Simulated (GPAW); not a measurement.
# Near-edge structure at the Cr K edge of SrCrO3 (Pm-3m), part 2 of 2

What does one-electron theory with a core hole give for the Cr K edge of SrCrO3 (Pm-3m)?

GPAW 26.7.0; X-ray absorption from dipole matrix elements to empty bands, plane-wave PAW LDA+U.

So far. Step 2 (The field without a hole): The mesh shows no gap, so the system is treated as a metal and the core electron is put at the Fermi level (neutral cell).

## 4. Spectrum with XCH, Cr atom 3

The holes are 5.5 Å apart. In GPAW the data set carries the hole's charge, so charge=0 means a charged cell and charge=-1 a neutral one. The excited electron is kept in the cell, where it fills the lowest empty states and screens the hole. After the field has converged, empty bands are computed with the density fixed and the dipole matrix elements are summed.

The absorber has 6 O at 1.95 Å (octahedral, site symmetry m-3m).

The input, xas.py:

```python
import numpy as np
from ase import Atoms
from ase.parallel import parprint, paropen
from gpaw import GPAW, PW, FermiDirac, Mixer, MixerDif, setup_paths
from gpaw.test import gen
setup_paths.insert(0, '.')
gen('Cr', name='fch1s', xcname='LDA', corehole=(1, 0, 1), write_xml=True)
from gpaw.mpi import world
world.barrier()

atoms = Atoms('Sr2Cr2O6',
    cell=[[3.893204, 3.893204, 0],
     [0, 3.893204, 3.893204],
     [3.893204, 0, 3.893204]],
    scaled_positions=[[0.25, 0.25, 0.25],
     [0.75, 0.75, 0.75],
     [0, 0, 0],
     [0.5, 0.5, 0.5],
     [0.75, 0.25, 0.25],
     [0.25, 0.75, 0.75],
     [0.25, 0.25, 0.75],
     [0.75, 0.75, 0.25],
     [0.25, 0.75, 0.25],
     [0.75, 0.25, 0.75]],
    magmoms=[0.0, 0.0, 3.0, -3.0, 0.0, 0.0, 0.0, 0.0, 0.0, 0.0],
    pbc=True)
atoms.calc = calc = GPAW(legacy_gpaw=True, mode=PW(500, force_complex_dtype=True), xc='LDA', setups={'Cr': ':d,3', 2: 'fch1s:d,3'},
    kpts={'size': (6, 6, 6), 'gamma': True}, occupations=FermiDirac(0.1),
    charge=-1, mixer=MixerDif(0.05, 8, 50), maxiter=150,
    convergence={'density': 0.0001, 'eigenstates': 1e-6}, txt='scf.txt')
energy = atoms.get_potential_energy() + calc.get_reference_energy()
ef = calc.get_fermi_level()
out = dict(energy=energy, fermi=ef, forces=atoms.get_forces().tolist(), magmoms=atoms.get_magnetic_moments().tolist())
parprint(f'all-electron energy {energy:.4f} eV, Fermi level {ef:.4f} eV')
ev = np.array([[calc.get_eigenvalues(k, s) for k in range(len(calc.get_ibz_k_points()))] for s in range(calc.get_number_of_spins())])
out['homo'], out['lumo'], out['counts'] = ev[ev < ef].max(), ev[ev > ef].min(), sorted(set((ev < ef).sum((0, 2)).tolist()))
out['filled'] = (ev[:, 0] < ef).sum(1).tolist()

from ase.units import Ha
from gpaw.xas import dipole_matrix_elements
nb = int(calc.get_number_of_electrons() / 2) + 83
top, nb = nb, nb + 8 + nb // 12
nscf = calc.fixed_density(kpts={'size': (6, 6, 6), 'gamma': True}, nbands=nb,
    convergence={'bands': top, 'eigenstates': 5e-3}, maxiter=60, txt='nscf.txt')
cell = atoms.cell.array
ops = [cell.T @ U.T @ np.linalg.inv(cell.T) for U in nscf.wfs.kd.symmetry.op_scc]
E = np.arange(-6, 34, 0.1)
fwhm = np.interp(E, [4, 25], [1.08, 3.5])
Y, X, zero, highest = 0, 0, 1e9, 1e9
for spin in range(nscf.get_number_of_spins()):
    wfs = nscf.wfs
    mine = wfs.bd.get_slice()  # this rank's bands
    A = dipole_matrix_elements(wfs.setups[2])
    eps = np.zeros((wfs.kd.nibzkpts, nb))
    d = np.zeros((3, A.shape[1], wfs.kd.nibzkpts, nb), complex)
    for kpt in wfs.kpt_u:
        if kpt.s == spin and 2 in kpt.P_ani:
            eps[kpt.k, mine] = kpt.eps_n * Ha
            d[:, :, kpt.k, mine] = (kpt.weight * wfs.nspins / 2) ** 0.5 * np.inner(A, kpt.P_ani[2])
    world.sum(eps)
    world.sum(d)
    T = np.einsum('amkn,bmkn->abkn', d, d.conj()).real
    T = sum(np.einsum('ai,ijkn,bj->abkn', R, T, R) for R in ops) / len(ops)
    empty = eps > ef
    zero, highest = min(zero, eps[empty].min()), min(highest, eps[:, top - 1].min())
    lines = [(eps, T, empty)] if spin == 0 else lines + [(eps, T, empty)]
for eps, T, empty in lines:
    f = np.einsum('aakn->akn', T).reshape(3, -1)
    x = eps.ravel() - zero
    w = np.interp(x, E, fwhm) / 2.35482
    g = np.exp(-0.5 * ((E[:, None] - x) / w) ** 2) / (w * (2 * np.pi) ** 0.5)
    Y = Y + (f * empty.ravel()) @ g.T
    X = X + (f * ~empty.ravel()) @ g.T
out.update(E=E.round(2).tolist(), xas=Y.tolist(), xes=X.tolist(), zero=zero, valid=highest - zero, nk=len(eps), nb=nb)
for i in range(0, len(E), 10):
    parprint(f'{E[i]:7.2f}', *(f'{v:10.3e}' for v in Y[:, i]))
import json
with paropen('out.json', 'w') as f:
    json.dump(out, f)
```

Started as:

```sh
> OMP_NUM_THREADS=1 mpirun -n 4 gpaw python xas.py
```

Numbers of over 12 decimals in the logs are rounded to 6 here.

Log:

```text
Input parameters:
  charge: -1
  convergence: {density: 0.0001,
                eigenstates: 1e-06}
  kpts: {gamma: True,
         size: (6, 6, 6)}
  maxiter: 150
  mixer: {backend: pulay,
          beta: 0.05,
          method: difference,
          nmaxold: 8,
          weight: 50}
  mode: {ecut: 500.0,
         force_complex_dtype: True,
         name: pw}
  occupations: {fixmagmom: False,
                name: fermi-dirac,
                width: 0.1}
  setups: {2: fch1s:d,3,
           Cr: :d,3}

Initialize ...

[... PAW data sets ...]

Reference energy: -236010.981402  # eV

Spin-polarized calculation.
Initial magnetic moment: 0.000000

[... convergence settings ...]
Symmetries present (total): 48
  [... symmetry matrices ...]

216 k-points: 6 x 6 x 6 Monkhorst-Pack grid + [1/12,1/12,1/12]
16 k-points in the irreducible part of the Brillouin zone
       k-points in crystal coordinates                weights
   0:     0.00000000    0.00000000    0.00000000          1/216
   1:     0.16666667    0.16666667    0.00000000          6/216
   2:     0.16666667    0.16666667    0.16666667          8/216
   3:     0.33333333    0.16666667    0.16666667         12/216
   4:     0.33333333    0.33333333   -0.33333333         12/216
   5:     0.33333333    0.33333333    0.00000000          6/216
   6:     0.33333333    0.33333333    0.16666667         24/216
   7:     0.33333333    0.33333333    0.33333333          8/216
   8:     0.50000000    0.33333333   -0.33333333         24/216
   9:     0.50000000    0.33333333   -0.16666667         12/216
          ...
  15:     0.50000000    0.50000000    0.50000000          4/216

Wave functions: Plane wave expansion
  Cutoff energy: 500.000 eV
  Number of coefficients (min, max): 2970, 3024
  Pulay-stress correction: 0.000000 eV/Ang^3 (de/decut=0.000000)
  Using FFTW library
  Wavefunction extrapolation:
    Improved wavefunction reuse through dual PAW basis

Occupation numbers: Fermi-Dirac:
  width: 0.1000  # eV

Eigensolver
   Davidson(niter=2)

Densities:
  Coarse grid: 30*30*30 grid
  Fine grid: 60*60*60 grid
  Total Charge: 0.000000

Density mixing:
  Method: difference
  Backend: pulay
  Linear mixing parameter: 0.05
  old densities: 8
  Width of damping distribution: 1.1
  Damping of long wavelength oscillations: 50

[... Hamiltonian set-up ...]
Number of atoms: 10
Number of atomic orbitals: 52
Number of bands in calculation: 46
Number of valence electrons: 69
Bands to converge: occupied

... initialized

Initializing position-dependent things.

Density initialized from atomic densities
Creating initial wave functions:
  46 bands from LCAO basis set

                         Sr
                   O
                    O
              O    Cr   O
                  O

                   O
             Sr

       Cr

Atomic positions and initial magnetic moments

Positions:
   0 Sr     1.946602    1.946602    1.946602    ( 0.0000,  0.0000,  0.0000)
   1 Sr     5.839806    5.839806    5.839806    ( 0.0000,  0.0000,  0.0000)
   2 Cr     0.000000    0.000000    0.000000    ( 0.0000,  0.0000,  3.0000)
   3 Cr     3.893204    3.893204    3.893204    ( 0.0000,  0.0000, -3.0000)
   4 O      3.893204    3.893204    1.946602    ( 0.0000,  0.0000,  0.0000)
   5 O      3.893204    3.893204    5.839806    ( 0.0000,  0.0000,  0.0000)
   6 O      3.893204    1.946602    3.893204    ( 0.0000,  0.0000,  0.0000)
   7 O      3.893204    5.839806    3.893204    ( 0.0000,  0.0000,  0.0000)
   8 O      1.946602    3.893204    3.893204    ( 0.0000,  0.0000,  0.0000)
   9 O      5.839806    3.893204    3.893204    ( 0.0000,  0.0000,  0.0000)

Unit cell:
           periodic     x           y           z      points  spacing
  1. axis:    yes    3.893204    3.893204    0.000000    30     0.1498
  2. axis:    yes    0.000000    3.893204    3.893204    30     0.1498
[...]
iter:  46  -110.746892c  -6.14c -3.67    +0.9086
iter:  47  -110.746580c  -6.40c -3.48    +0.9090
iter:  48  -110.745252c  -5.18  -3.54    +0.9078
iter:  49  -110.745582c  -5.86  -3.92    +0.9094
iter:  50  -110.745413c  -6.44c -4.15c   +0.9126

Converged after 50 iterations.

Dipole moment: (-0.000000, -0.000000, 0.000000) |e|*Ang

Total magnetic moment: (0.000000, 0.000000, 0.912615)
Local magnetic moments:
   0 Sr ( 0.000000,  0.000000,  0.002240)
   1 Sr ( 0.000000,  0.000000,  0.002240)
   2 Cr ( 0.000000,  0.000000,  2.849297)
   3 Cr ( 0.000000,  0.000000, -2.444945)
   4 O  ( 0.000000,  0.000000,  0.055211)
   5 O  ( 0.000000,  0.000000,  0.055211)
   6 O  ( 0.000000,  0.000000,  0.055211)
   7 O  ( 0.000000,  0.000000,  0.055211)
   8 O  ( 0.000000,  0.000000,  0.055211)
   9 O  ( 0.000000,  0.000000,  0.055211)

Energy contributions relative to reference atoms: (reference = -236010.981402)

Kinetic:         +9.502343
Potential:      -19.545570
External:        +0.000000
XC:            -100.568696
Entropy (-ST):   -0.160216
Local:           -0.053383
SIC:             +0.000000
--------------------------
Free energy:   -110.825521
Extrapolated:  -110.745413

Spin contamination: 8.838963 electrons
Showing only first 2 kpts
                      Up                     Down
 Kpt  Band  Eigenvalues  Occupancy  Eigenvalues  Occupancy
  0    32      5.68329    0.71063      5.87339    0.26845
  0    33      5.68331    0.71060      5.87340    0.26843
  0    34      5.68331    0.71060      5.87340    0.26843
  0    35      6.66147    0.00014      7.59601    0.00000

  1    32      5.36504    0.98339      5.59929    0.85049
  1    33      5.36505    0.98339      5.59930    0.85048
  1    34      5.65281    0.76911      5.84203    0.33427
  1    35      6.66078    0.00014      7.59908    0.00000

Fermi level: 5.77314

No gap
No difference between direct/indirect transitions

Forces in eV/Ang:
  0 Sr   -0.00000    0.00000    0.00000
  1 Sr    0.00000    0.00000   -0.00000
  2 Cr    0.00000    0.00000    0.00000
  3 Cr   -0.00000   -0.00000   -0.00000
  4 O    -0.00000    0.00000   -0.64724
  5 O     0.00000    0.00000    0.64724
  6 O    -0.00000   -0.64724    0.00000
  7 O    -0.00000    0.64724   -0.00000
  8 O    -0.64724    0.00000    0.00000
  9 O     0.64724   -0.00000    0.00000
Scalar-relativistic atomic LDA calculation for Cr (Chromium, Z=24)
Core hole in 1s state (1s occupation: 1.0)
600 radial gridpoints.
|------------------------------------------------|
|------------------------------------------------|
[... the atom generator's iteration count ...]

Energy contributions:
-------------------------
Kinetic:     +834.066761
XC:           -40.099054
Potential:  -1621.686644
-------------------------
Total:       -827.718937

state      eigenvalue         ekin         rmax
-----------------------------------------------
1s^1.0 :  -225.766859   287.757127        0.041
2s^2.0 :   -26.846595    53.703934        0.238
2p^6.0 :   -23.389636    53.443335        0.189
3s^2.0 :    -3.342150    11.592071        0.748
3p^6.0 :    -2.301467    10.288957        0.753
3d^5.0 :    -0.568294     6.392127        0.753
4s^1.0 :    -0.438867     1.363235        2.403
4p^0.0 :    -0.272077     0.907364        2.924
-----------------------------------------------
(units: Bohr and Hartree)

Generating PAW setup
Kinetic energy of the core from tauc = 805.554258
Cutoffs:
rc(s)=2.200
rc(p)=2.300
rc(d)=2.100
rc(vbar)=1.890
rc(comp)=2.100
rc(nct)=2.300

Kinetic energy of the core states: 800.742892
Charge: 1.0
Core electrons: 17.0
Valence electrons: 6.0
Pseudo-core charge: 0.922423
Shape function alpha=2.268
Pseudo-electron charge 3.617339
state    eigenvalue         norm
--------------------------------
4s(1) :    -0.438867     1.011000
*s    :     0.561133
4p(0) :    -0.272077     0.994603
*p    :     0.727923
3d(5) :    -0.568294     0.336783
*d    :     0.431706
--------------------------------

Diagonalizing with gridspacing h=0.050

state   all-electron     PAW
-------------------------------
4s:      -0.438867    -0.438958
4p:      -0.272077    -0.272132
3d:      -0.568294    -0.568808
*f:                   -0.022816
-------------------------------
all-electron energy -236121.7268 eV, Fermi level 5.7731 eV
  -6.00  1.236e-47  1.236e-47  1.236e-47
  -5.00  3.257e-36  3.257e-36  3.257e-36
  -4.00  7.532e-27  7.532e-27  7.532e-27
  -3.00  1.534e-19  1.534e-19  1.534e-19
  -2.00  2.756e-14  2.756e-14  2.756e-14
  -1.00  4.386e-11  4.386e-11  4.386e-11
  -0.00  8.464e-10  8.464e-10  8.464e-10
[...]
31.00  1.107e-06  1.107e-06  1.107e-06
  32.00  1.019e-06  1.019e-06  1.019e-06
  33.00  8.627e-07  8.627e-07  8.627e-07
```

Run time: 1.7 min. Hardware: 4 MPI ranks of Intel Xeon 6975P-C (Granite Rapids), shared host; peak memory 0.51 GiB.

The Cr K spectrum, Cr atom 3, excited-electron core hole (neutral cell) (energy from the lowest empty level; intensity scaled to a mean of 1 over the first 20 eV):

```csv
E (eV),intensity
-2.0,0.00
-1.4,0.00
-0.8,0.00
-0.2,0.00
0.4,0.00
1.0,0.02
1.6,0.04
2.2,0.08
2.8,0.13
3.4,0.16
4.0,0.16
4.6,0.18
5.2,0.27
5.8,0.26
6.4,0.12
7.0,0.08
7.6,0.13
8.2,0.14
8.8,0.12
9.4,0.10
10.0,0.09
10.6,0.10
11.2,0.14
11.8,0.27
12.4,0.53
13.0,0.95
13.6,1.54
14.2,2.24
14.8,2.89
15.4,3.26
16.0,3.29
16.6,3.06
17.2,2.74
17.8,2.51
18.4,2.42
19.0,2.45
19.6,2.48
20.2,2.44
20.8,2.34
21.4,2.26
22.0,2.24
22.6,2.29
23.2,2.32
23.8,2.30
24.4,2.21
25.0,2.05
25.6,1.87
26.2,1.70
26.8,1.57
27.4,1.52
28.0,1.57
28.6,1.69
29.2,1.85
29.8,1.99
30.4,2.09
31.0,2.11
31.6,2.04
```

Main maxima below 30 eV (height): 5.5 eV (0.29), 15.7 eV (3.31), 19.6 eV (2.48) and 23.3 eV (2.33). A K edge sees empty p states. The first eV above the zero hold little dipole weight, as the lowest empty bands are of d character; the main edge, of 4p character, rises through 0.6 near 13 eV above the zero.

The total-energy difference is 5970.35 eV. The tabulated edge of the element is 5989 eV. The functional leaves an error in such absolute values: in the free atom LDA prices this hole 14.7 eV below PBE (computed apart), and PBE is itself good to a few eV.

## 5. Reference energy of the cell

The cutoff changes for the next run, so it gets a reference energy of its own.

The input, scf.py:

```python
import numpy as np
from ase import Atoms
from ase.parallel import parprint, paropen
from gpaw import GPAW, PW, FermiDirac, Mixer, MixerDif, setup_paths
from gpaw.test import gen
setup_paths.insert(0, '.')
gen('Cr', name='nch1s', xcname='LDA', corehole=(1, 0, 0), write_xml=True)
from gpaw.mpi import world
world.barrier()

atoms = Atoms('Sr2Cr2O6',
    cell=[[3.893204, 3.893204, 0],
     [0, 3.893204, 3.893204],
     [3.893204, 0, 3.893204]],
    scaled_positions=[[0.25, 0.25, 0.25],
     [0.75, 0.75, 0.75],
     [0, 0, 0],
     [0.5, 0.5, 0.5],
     [0.75, 0.25, 0.25],
     [0.25, 0.75, 0.75],
     [0.25, 0.25, 0.75],
     [0.75, 0.75, 0.25],
     [0.25, 0.75, 0.25],
     [0.75, 0.25, 0.75]],
    magmoms=[0.0, 0.0, 3.0, -3.0, 0.0, 0.0, 0.0, 0.0, 0.0, 0.0],
    pbc=True)
atoms.calc = calc = GPAW(legacy_gpaw=True, mode=PW(300, force_complex_dtype=True), xc='LDA', setups={'Cr': ':d,3', 2: 'nch1s:d,3'},
    kpts={'size': (6, 6, 6), 'gamma': True}, occupations=FermiDirac(0.1),
    charge=0, mixer=MixerDif(0.05, 8, 50), maxiter=150,
    convergence={'density': 0.0001, 'eigenstates': 1e-6}, txt='scf.txt')
energy = atoms.get_potential_energy() + calc.get_reference_energy()
ef = calc.get_fermi_level()
out = dict(energy=energy, fermi=ef, forces=atoms.get_forces().tolist(), magmoms=atoms.get_magnetic_moments().tolist())
parprint(f'all-electron energy {energy:.4f} eV, Fermi level {ef:.4f} eV')
ev = np.array([[calc.get_eigenvalues(k, s) for k in range(len(calc.get_ibz_k_points()))] for s in range(calc.get_number_of_spins())])
out['homo'], out['lumo'], out['counts'] = ev[ev < ef].max(), ev[ev > ef].min(), sorted(set((ev < ef).sum((0, 2)).tolist()))
out['filled'] = (ev[:, 0] < ef).sum(1).tolist()
import json
with paropen('out.json', 'w') as f:
    json.dump(out, f)
```

Started as:

```sh
> OMP_NUM_THREADS=1 mpirun -n 4 gpaw python scf.py
```

Log:

```text
Input parameters:
  convergence: {density: 0.0001,
                eigenstates: 1e-06}
  kpts: {gamma: True,
         size: (6, 6, 6)}
  maxiter: 150
  mixer: {backend: pulay,
          beta: 0.05,
          method: difference,
          nmaxold: 8,
          weight: 50}
  mode: {ecut: 300.0,
         force_complex_dtype: True,
         name: pw}
  occupations: {fixmagmom: False,
                name: fermi-dirac,
                width: 0.1}
  setups: {2: nch1s:d,3,
           Cr: :d,3}

Initialize ...

[... PAW data sets ...]

Reference energy: -242014.285272  # eV

[...]
[... 130 further cycles ...]
[...]
iter: 149   -32.929048   -2.11  -1.30    +2.0037
iter: 150   -59.646603   +1.03  -1.88    +1.9977

Did not converge!

Here are some tips:

1) Make sure the geometry and spin-state is physically sound.
2) Use less aggressive density mixing.
3) Solve the eigenvalue problem more accurately at each scf-step.
4) Use a smoother distribution function for the occupation numbers.
5) Try adding more empty states.
6) Use enough k-points.
7) Don't let your structure optimization algorithm take too large steps.
8) Solve the Poisson equation more accurately.
9) Better initial guess for the wave functions.

See details here:

Errorcode: 42
```

The job ended after 91 s (4 MPI ranks; peak memory 0.22 GiB).

No converged result was reached; the numbers in the log don't describe the system.

The iterations didn't settle within their limit, so this step gives no result.

## 6. Spectrum with XCH, Cr atom 3

A test of how far the result depends on this setting.

Changed against the first core-hole run: cutoff (eV) to 300.

xas.py: that of step 4 with these lines changed.

```diff
@@ -26,3 +26,3 @@
     pbc=True)
-atoms.calc = calc = GPAW(legacy_gpaw=True, mode=PW(500, force_complex_dtype=True), xc='LDA', setups={'Cr': ':d,3', 2: 'fch1s:d,3'},
+atoms.calc = calc = GPAW(legacy_gpaw=True, mode=PW(300, force_complex_dtype=True), xc='LDA', setups={'Cr': ':d,3', 2: 'fch1s:d,3'},
     kpts={'size': (6, 6, 6), 'gamma': True}, occupations=FermiDirac(0.1),
```

Started as:

```sh
> OMP_NUM_THREADS=1 mpirun -n 4 gpaw python xas.py
```

Log:

```text
Input parameters:
  charge: -1
  convergence: {density: 0.0001,
                eigenstates: 1e-06}
  kpts: {gamma: True,
         size: (6, 6, 6)}
  maxiter: 150
  mixer: {backend: pulay,
          beta: 0.05,
          method: difference,
          nmaxold: 8,
          weight: 50}
  mode: {ecut: 300.0,
         force_complex_dtype: True,
         name: pw}
  occupations: {fixmagmom: False,
[...]
4s:      -0.438867    -0.438958
4p:      -0.272077    -0.272132
3d:      -0.568294    -0.568808
*f:                   -0.022816
-------------------------------
all-electron energy -236080.7217 eV, Fermi level 6.1107 eV
  -6.00  1.904e-47  1.904e-47  1.904e-47
  -5.00  4.678e-36  4.678e-36  4.678e-36
  -4.00  9.984e-27  9.984e-27  9.984e-27
  -3.00  1.851e-19  1.851e-19  1.851e-19
[...]
32.00  9.879e-07  9.879e-07  9.879e-07
  33.00  8.390e-07  8.390e-07  8.390e-07
[key lines of the parts left out:]
Converged after 36 iterations.
Dipole moment: (-0.000000, -0.000000, 0.000000) |e|*Ang
Free energy:    -69.820468
Fermi level: 6.11070
```

Wall time 46 s (4 MPI ranks); peak memory 0.34 GiB.

```csv
E (eV),first run,this run
-2.0,0.00,0.00
-1.0,0.00,0.00
0.0,0.00,0.00
1.0,0.02,0.02
2.0,0.06,0.08
3.0,0.14,0.15
4.0,0.16,0.18
5.0,0.24,0.26
6.0,0.22,0.31
7.0,0.08,0.15
8.0,0.14,0.15
9.0,0.11,0.11
10.0,0.09,0.10
11.0,0.12,0.17
12.0,0.34,0.47
13.0,0.95,1.16
14.0,2.01,2.20
15.0,3.05,3.02
16.0,3.29,3.03
17.0,2.85,2.55
18.0,2.46,2.29
19.0,2.45,2.39
20.0,2.46,2.41
21.0,2.31,2.25
22.0,2.24,2.22
23.0,2.32,2.30
24.0,2.28,2.22
25.0,2.05,1.95
26.0,1.75,1.65
27.0,1.54,1.48
28.0,1.57,1.55
29.0,1.79,1.79
30.0,2.04,2.01
31.0,2.11,2.05
32.0,1.95,1.85
```

The scaled spectrum changes by 6 % r.m.s. The highest intensity below 24 eV goes from 15.7 eV (3.31) to 15.5 eV (3.13).

## 7. What came out

| Quantity | Value |
| --- | --- |
| absorber and edge | Cr K, atom 3 of the ground-state input (counted from 1) |
| surroundings | 6 O at 1.95 Å (octahedral, site symmetry m-3m) |
| highest intensity below 24 eV | 15.7 eV above the zero, height 3.31 |
| photon energy of the zero (spin-polarised hole, raw) | 5970.4 eV (LDA puts this hole about 15 eV below PBE, itself good to a few eV) |

In words: The Cr K edge of atom 3, with 6 O at 1.95 Å (octahedral, site symmetry m-3m), has its highest intensity of the first 24 eV at 15.7 eV above the zero, near 5986 eV in photon energy (LDA puts this hole about 15 eV below PBE, itself good to a few eV), 3.3 times the mean level of the first 20 eV (Gaussian full width 1.08 eV up to 4 eV, rising linearly to 3.5 eV at 25 eV). Changing the cutoff (eV) to 300 alters the shape by 6 % r.m.s., so this setting is converged. The strongest dipole feature below the main edge lies at 5.5 eV (height 0.29); the site has an inversion centre, so it comes from p states mixed with the neighbours' empty states, not from local p–d mixing. 1 further run of this session is left out of this account as redundant. The hole lies in one spin channel, while the script sums the empty states of both and takes the lower zero; where the two channels are split, this blurs and shifts the curve. The unit cell's mesh shows no gap over 0.35 eV. That is right for a metallic compound; for a small-gap or correlated insulator it would be the fault of the functional or of the assumed magnetic order, and the hole would be screened too well. Quadrupole 1s→3d transitions, which feed the pre-edge, are not in the dipole spectrum. The spins start antiferromagnetically in a simple order, which needn't be the measured one; gap and edge can depend on it. The holes are only 5.5 Å apart, so the shape is probably not converged with cell size; no larger cell was run here. Lifetime broadening is put in by hand, and intensities beyond about 20 eV depend on it and on the partial waves. The structure is a computed Materials Project entry and may be a hypothetical form.

[Banner, clock and machine lines of the logs are left out without a mark of their own.]

[Logs are printed without paths, hosts, clocks, repeated set-up lines and the standing remarks that a program may print on its own settings, such as how far it seeks lower states.]

[Hosts, paths, dates, database ids (printed as entryN), source tags and the programs' standing remarks are cut or masked in the printed files.]

[Lists of maxima count a maximum above −3 eV only where it reaches 4 % of the highest in the window and stands out from its surroundings by 2 % of it (1.5 % where it reaches 55 %); shoulders and weaker maxima are passed over, and of the rest the first, up to two pre-edge ones and the few strongest are named.]
